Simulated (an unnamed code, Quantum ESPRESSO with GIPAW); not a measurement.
# 125Te and 87Rb NMR of Rb2Te, calculated

Wanted: NMR shieldings for each site of Rb2Te.

Method: DFT, PBE, plane-wave PAW (pslibrary 1.0.0 recipes), scalar-relativistic, GIPAW; a patched development version of the program, in Quantum ESPRESSO with GIPAW 8.0dev (patched build).

## 1. Starting point

The structure is cubic, space group Fm-3m (No. 225). Conventional cell: a = 8.562 Å, b = 8.562 Å, c = 8.562 Å, α = 90.00°, β = 90.00°, γ = 90.00°. Te has 8 Rb at 3.71 Å nearest. Nearest to Rb lie 4 Te at 3.71 Å. Farther neighbours and most contacts between anions are not listed.

The cell is a computed entry of the Materials Project; it need not be the form that is stable at ambient conditions.

## 2. Self-consistent run

The shielding is a linear response of the occupied states, which this run provides. It is converged far beyond what an energy needs, since the response uses the wavefunctions themselves. No empty states are asked for: the response is solved without them. The mesh has a spacing of 0.26 Å⁻¹ at most. The PAW files were made with ld1.x from the pslibrary 1.0.0 recipes, with GIPAW reconstruction switched on.

The input, scf.in:

```
&control
  calculation = 'scf'
  prefix = 'x'
  outdir = './tmp/'
  pseudo_dir = './'
/
&system
  ibrav = 0
  nat = 3
  ntyp = 2
  ecutwfc = 55
  ecutrho = 330
  nbnd = 12
/
&electrons
  conv_thr = 1.0d-10
  mixing_beta = 0.7
  electron_maxstep = 100
/
ATOMIC_SPECIES
  Te 127.600 Te.pbe-n-kjpaw_psl.1.0.0-gipaw.UPF
  Rb 85.468 Rb.pbe-spn-kjpaw_psl.1.0.0-gipaw.UPF
CELL_PARAMETERS angstrom
  0.00000000 4.28110443 4.28110443
  4.28110443 0.00000000 4.28110443
  4.28110443 4.28110443 0.00000000
ATOMIC_POSITIONS crystal
  Te 0.00000000 0.00000000 0.00000000
  Rb 0.75000000 0.75000000 0.75000000
  Rb 0.25000000 0.25000000 0.25000000
K_POINTS automatic
  5 5 5 0 0 0
```

Launch:

```bash
$ mpirun -np 2 pw.x -nk 2 -in scf.in > scf.out
```

What it wrote:

```text
[...]
as large as its charge; the limit is 4.5
     Functions over the limit replaced by smooth ones with the moment of the charge, as mend_augmentation asks: 2
     This moves results (see INPUT_PW). Waves and levels in the save fit builds from 8.0dev_s219 on
     using ibrav=0 with symmetry is DISCOURAGED, use correct ibrav instead

     bravais-lattice index     =            0
     lattice parameter (alat)  =      11.4412  a.u.
     unit-cell volume          =    1058.9954 (a.u.)^3
     number of atoms/cell      =            3
     number of atomic types    =            2
     number of electrons       =        24.00
     number of Kohn-Sham states=           12
     kinetic-energy cutoff     =      55.0000  Ry
     charge density cutoff     =     330.0000  Ry
     scf convergence threshold =      1.0E-10
     mixing beta               =       0.7000
     number of iterations used =            8  plain     mixing
     Exchange-correlation= SLA-PW-PBX-PBC
                           (   1   4   3   4   0   0   0)
[...]
Te                6.00   127.60000     Te( 1.00)
     Rb                9.00    85.46800     Rb( 1.00)

     48 Sym. Ops., with inversion, found
[...]
number of k points=    10
[...]
Dense  grid:   107299 G-vectors     FFT dimensions: (  72,  72,  72)

     Smooth grid:    58119 G-vectors     FFT dimensions: (  54,  54,  54)

     Initial potential from superposition of free atoms

     starting charge      23.9541, renormalised to      24.0000
     Starting wfcs are   20 randomized atomic wfcs

     Self-consistent Calculation

     iteration #  1     ecut=    55.00 Ry     beta= 0.70
     Davidson diagonalization with overlap
     ethr =  1.00E-02,  avg # of iterations =  1.1

     Threshold (ethr) on eigenvalues was too large:
     Diagonalizing with lowered threshold

     Davidson diagonalization with overlap
     ethr =  9.29E-04,  avg # of iterations =  1.7

     total energy              =    -842.57130795 Ry
     estimated scf accuracy    <       0.20730066 Ry

     iteration #  2     ecut=    55.00 Ry     beta= 0.70
     Davidson diagonalization with overlap
     ethr =  8.64E-04,  avg # of iterations =  3.8

     total energy              =    -842.63733547 Ry
     estimated scf accuracy    <       0.08636858 Ry

     iteration #  3     ecut=    55.00 Ry     beta= 0.70
[...]
total energy              =    -842.65194788 Ry
     estimated scf accuracy    <       0.00189621 Ry

[...]
total energy              =    -842.65391340 Ry
[...]
iteration # 12     ecut=    55.00 Ry     beta= 0.70
     Davidson diagonalization with overlap
     ethr =  8.91E-12,  avg # of iterations =  4.0

     total energy              =    -842.65391340 Ry
     estimated scf accuracy    <          1.1E-09 Ry

     iteration # 13     ecut=    55.00 Ry     beta= 0.70
     Davidson diagonalization with overlap
     ethr =  4.69E-12,  avg # of iterations =  2.8

     End of self-consistent calculation
     [one-electron energies left out]

!    total energy              =    -842.65391340 Ry
     total all-electron energy =    -25514.332661 Ry
     estimated scf accuracy    <          2.5E-12 Ry

     The total energy is the sum of the following terms:
     one-electron contribution =     -37.30457526 Ry
     hartree contribution      =      26.52303141 Ry
     xc contribution           =     -55.30770841 Ry
     ewald contribution        =     -77.72186215 Ry
     one-center paw contrib.   =    -698.84279899 Ry

     convergence has been achieved in  13 iterations
[...]
JOB DONE.
```

It took 80 s on 2 MPI ranks of Arm Neoverse N1, shared host; peak memory 0.55 GiB; 2.5 min of CPU time.

It converged in 13 cycles to an estimated accuracy of 2e-12 Ry, on 10 irreducible k-points.

## 3. GIPAW: job nmr

The job finds the current that a weak uniform field induces (applied as a long wave, q_gipaw) and the field that this current makes at each nucleus. On atoms with p or d valence electrons much of the paramagnetic part arises close to the nucleus, where the PAW partial waves rebuild the true states. pawproj makes the reconstruction use the PAW data sets' own projectors.

The input, nmr.in:

```
&inputgipaw
  job = 'nmr'
  prefix = 'x'
  tmp_dir = './tmp/'
  restart_mode = 'from_scratch'
  verbosity = 'low'
  q_gipaw = 0.01
  spline_ps = .true.
  conv_threshold = 1.0d-14
  use_nmr_macroscopic_shape = .false.
  pawproj(1) = .true.
  pawproj(2) = .true.
/
```

Launch:

```bash
$ mpirun -np 2 gipaw.x -in nmr.in > nmr.out
```

What it wrote:

```text
[banner, memory and clock lines left out]
[a note of our patched build left out]

     Parallelizing q-star over 1 images

     IMPORTANT: XC functional enforced from input :
     Exchange-correlation= PBE
                           (   1   4   3   4   0   0   0)
     Any further DFT definition will be discarded
     Please, verify this is what you really want

     In Te.pbe-n-kjpaw_psl.1.0.0-gipaw.UPF the largest augmentation function (projectors 2 and 3, L = 1) is 8.0 times
     as large as its charge; the limit is 4.5
     Functions over the limit replaced by smooth ones with the moment of the charge, as in the saved run: 2
[...]
projs nearly linearly dependent: l=0  n1,n2= 1, 2  s=  0.99581283
[...]
alpha_pv=     52.9250 eV

     spline_ps is .false., expect some extrapolation errors

     q-space interpolation up to    66.00 Rydberg

     GIPAW job: nmr
     NMR macroscopic correction: no
[...]
Computing the magnetic susceptibility     isolve=0    ethr=  0.1000E-13
     Starting from scratch
     k-point #    1 of    10      pool #  1    cpu time:       4.1
[...]
End of magnetic susceptibility calculation

     f-sum rule (1st term):
           -27.0987          0.0000         -0.0000
             0.0000        -27.0987         -0.0000
             0.0000         -0.0000        -27.0987

     f-sum rule (2nd term):
            -0.2308         -0.0000          0.0000
            -0.0000         -0.2308          0.0000
            -0.0000          0.0000         -0.2308

     f-sum rule (should be   -27.3276):
           -27.3296          0.0000         -0.0000
             0.0000        -27.3296         -0.0000
             0.0000         -0.0000        -27.3296

[... susceptibilities left out ...]
     Contributions to the NMR chemical shifts: -------------------------------

     Macroscopic shape contribution in ppm:                    0.00
             0.0000          0.0000          0.0000
             0.0000          0.0000          0.0000
             0.0000          0.0000          0.0000

     Core contribution in ppm:

     Atom  1  Te  pos: (  0.000000  0.000000  0.000000)  core sigma:        5554.20
     Atom  2  Rb  pos: (  1.060660  1.060660  1.060660)  core sigma:        3328.08
     Atom  3  Rb  pos: (  0.353553  0.353553  0.353553)  core sigma:        3328.08

     Bare contribution in ppm:

     Atom  1  Te  pos: (  0.000000  0.000000  0.000000)  bare sigma:          45.58
[...]
Atom  2  Rb  pos: (  1.060660  1.060660  1.060660)  bare sigma:          96.40
[...]
Atom  3  Rb  pos: (  0.353553  0.353553  0.353553)  bare sigma:          96.40
[...]
Diamagnetic contribution in ppm:

     Atom  1  Te  pos: (  0.000000  0.000000  0.000000)  dia sigma:         -10.94
[...]
Atom  2  Rb  pos: (  1.060660  1.060660  1.060660)  dia sigma:         -16.02
[...]
Atom  3  Rb  pos: (  0.353553  0.353553  0.353553)  dia sigma:         -16.02
[...]
Paramagnetic contribution in ppm:

     Atom  1  Te  pos: (  0.000000  0.000000  0.000000)  para sigma:       -2484.19
[...]
Atom  2  Rb  pos: (  1.060660  1.060660  1.060660)  para sigma:       -1336.13
[...]
Atom  3  Rb  pos: (  0.353553  0.353553  0.353553)  para sigma:       -1336.13
[...]
Paramagnetic US occ-occ contribution in ppm:

     Atom  1  Te  pos: (  0.000000  0.000000  0.000000)  para_oo sigma:          -1.25
[...]
Atom  2  Rb  pos: (  1.060660  1.060660  1.060660)  para_oo sigma:          -1.89
[...]
Atom  3  Rb  pos: (  0.353553  0.353553  0.353553)  para_oo sigma:          -1.89
[...]
Paramagnetic US L_R Q_R contribution in ppm:

     Atom  1  Te  pos: (  0.000000  0.000000  0.000000)  para_lq sigma:         846.36
[...]
Atom  2  Rb  pos: (  1.060660  1.060660  1.060660)  para_lq sigma:         737.30
[...]
Atom  3  Rb  pos: (  0.353553  0.353553  0.353553)  para_lq sigma:         737.30
[...]
Total NMR chemical shifts in ppm: ---------------------------------------
     (adopting the Simpson convention for anisotropy and asymmetry)-----------

     Atom  1  Te  pos: (  0.000000  0.000000  0.000000)  Total sigma:        3949.75
          3949.7538         -0.0000         -0.0000
            -0.0000       3949.7538         -0.0000
            -0.0000         -0.0000       3949.7538

     Te      1    anisotropy:     -0.00    eta:    0.0000
[...]
Atom  2  Rb  pos: (  1.060660  1.060660  1.060660)  Total sigma:        2807.74
          2807.7394          0.0000         -0.0000
             0.0000       2807.7394          0.0000
            -0.0000         -0.0000       2807.7394

     Rb      2    anisotropy:     -0.00    eta:    0.0000
[...]
Atom  3  Rb  pos: (  0.353553  0.353553  0.353553)  Total sigma:        2807.74
[... its tensor is left out ...]
```

Elapsed: 9.1 min, on 2 MPI ranks; peak memory 0.44 GiB; 18 min of CPU time.

The f-sum rule is met to 0.0020 of 27.3 (0.007 %). Converged shieldings require that this miss be small, but a small miss does not prove them. This build smooths some augmentation functions of the files as it reads them, which, it says, moves results; by how much was not measured here.

From the symmetric part of each tensor, with principal values σ11 ≤ σ22 ≤ σ33: σ_iso is their mean, the span is σ33 − σ11 and the skew 3(σ_iso − σ22)/span. (gipaw.x prints an anisotropy in another convention.)

| site | atom no. | atoms in cell | σ_iso (ppm) | span (ppm) | skew |
| --- | --- | --- | --- | --- | --- |
| Te | 1 | 1 | 3950 | 0 | - |
| Rb | 2 | 2 | 2808 | 0 | - |

The macroscopic shape term is switched off. For a spherical sample the valence susceptibility of this run would add about 7 ppm to every site, a rough estimate, since the susceptibility converges slowly and lacks part of the PAW terms. Differences within the crystal don't depend on it, but shieldings of different compounds can't be compared to better than a few ppm without it.

Te and Rb sit on cubic site symmetry, where the tensor must be isotropic.

The quadrupolar nuclei (87Rb) sit on sites where the field gradient vanishes by symmetry, so they have no quadrupolar coupling.

## 4. Sites, surroundings and shifts

Covalently bonded atoms count as neighbours within 1.18 times the sum of their radii. Otherwise a cation's neighbours lie within 1.2 times its shortest bond (1.3 for large cations, each anion's radius taken off where they differ), and an anion's are the cations that count it.

| site | atom no. | atoms in cell | surroundings | bonds (Å) | σ_iso (ppm) |
| --- | --- | --- | --- | --- | --- |
| Te | 1 | 1 | bound to Rb8 | 3.708 | 3950 |
| Rb | 2 | 2 | RbTe4 | 3.708 | 2808 |

## 5. What the settings change

Each row names what was changed: another cutoff tests the basis.

Changes of σ_iso (ppm) against the run above (PBE, cutoffs 55 and 330 Ry, mesh 5×5×5, 21 min). Times are CPU times of pw.x and gipaw.x together, on 2 MPI ranks of Arm Neoverse N1, shared host; on a shared host they are rough.

| run | CPU time | f-sum miss | Te | Rb |
| --- | --- | --- | --- | --- |
| cutoffs 35 and 260 Ry (coarse on purpose) | 10 min | 0.0027 | +0.6 | -2.6 |
| cutoffs 70 and 420 Ry | 21 min | 0.0017 | -0.1 | -0.4 |

The largest move is -2.6 ppm, on Rb, from cutoffs 35 and 260 Ry.

## 6. A run with a fault

For contrast, the same job on a spoilt input.

scf.in, as its differences from that of step 2:

```diff
@@ -17,3 +17,3 @@
   mixing_beta = 0.7
-  electron_maxstep = 100
+  electron_maxstep = 5
 /
```

Launch:

```bash
$ mpirun -np 2 pw.x -nk 2 -in scf.in > scf.out
```

What it wrote:

```text
[banner, memory and clock lines left out]
[...]
as large as its charge; the limit is 4.5
     Functions over the limit replaced by smooth ones with the moment of the charge, as mend_augmentation asks: 2
     This moves results (see INPUT_PW). Waves and levels in the save fit builds from 8.0dev_s219 on
     using ibrav=0 with symmetry is DISCOURAGED, use correct ibrav instead

     bravais-lattice index     =            0
     lattice parameter (alat)  =      11.4412  a.u.
     unit-cell volume          =    1058.9954 (a.u.)^3
     number of atoms/cell      =            3
     number of atomic types    =            2
     number of electrons       =        24.00
     number of Kohn-Sham states=           12
     kinetic-energy cutoff     =      55.0000  Ry
     charge density cutoff     =     330.0000  Ry
     scf convergence threshold =      1.0E-10
     mixing beta               =       0.7000
     number of iterations used =            8  plain     mixing
     Exchange-correlation= SLA-PW-PBX-PBC
[...]
total energy              =    -842.57130795 Ry
     estimated scf accuracy    <       0.20730066 Ry

     iteration #  2     ecut=    55.00 Ry     beta= 0.70
     Davidson diagonalization with overlap
     ethr =  8.64E-04,  avg # of iterations =  3.8

     total energy              =    -842.63733547 Ry
     estimated scf accuracy    <       0.08636858 Ry

     iteration #  3     ecut=    55.00 Ry     beta= 0.70
     Davidson diagonalization with overlap
     ethr =  3.60E-04,  avg # of iterations =  2.5

     total energy              =    -842.65194788 Ry
     estimated scf accuracy    <       0.00189621 Ry

     iteration #  4     ecut=    55.00 Ry     beta= 0.70
     Davidson diagonalization with overlap
     ethr =  7.90E-06,  avg # of iterations =  4.9

     total energy              =    -842.65340739 Ry
     estimated scf accuracy    <       0.00304716 Ry

     iteration #  5     ecut=    55.00 Ry     beta= 0.70
     Davidson diagonalization with overlap
     ethr =  7.90E-06,  avg # of iterations =  2.5

     total energy              =    -842.65380321 Ry
     estimated scf accuracy    <       0.00009859 Ry

     End of self-consistent calculation

     convergence NOT achieved after   5 iterations: stopping

     XML data file, charge density
```

It took 31 s on 2 MPI ranks; peak memory 0.53 GiB.

The SCF did not converge, so no response was computed. The fault: too few SCF iterations. 

## 7. Results

```json
{
  "125Te shielding without shape term": "3950 ppm",
  "87Rb shielding without shape term": "2808 ppm"
}
```

125Te has one site (bound to Rb8), with isotropic shielding 3950 ppm (shape term left out). A shift needs a reference, δ = σ_ref − σ, fixed on measured compounds; for 125Te of this kind at this level too few were at hand, or they scattered too widely about a line, so none is given. Going to cutoffs 70 and 420 Ry changes no isotropic shielding by more than 0.36 ppm, so the main run is converged in that respect. A finer mesh was not carried through on these files. The cheaper run with cutoffs 35 and 260 Ry takes about 50 % of the time and is off by 0.55 ppm on Te, and by 2.7 ppm at most. Spin-orbit coupling is missing, which matters for Te. The scalar-relativistic files are used with non-relativistic response operators, which weighs most on the heavy atoms' own shieldings. This build of gipaw.x prints that it is not audited and that its numbers are no references by themselves. It also reports spline_ps as false although the input sets it; why was not traced. 1 further run of this session failed or came with warnings and is not shown (1 cut off at the time limit).

[Banner, clock, file and message-heading lines were taken out of the pw.x and gipaw.x logs.]

[Logs are printed without paths, hosts, clocks, repeated set-up lines and the standing remarks that a program may print on its own settings, such as how far it seeks lower states.]

[Hosts, paths, dates, database ids (printed as entryN), source tags and the programs' standing remarks are cut or masked in the printed files.]

[Where no reference line passes its bar on scatter, no shift is given, so a measured shift of this compound may stand uncompared.]
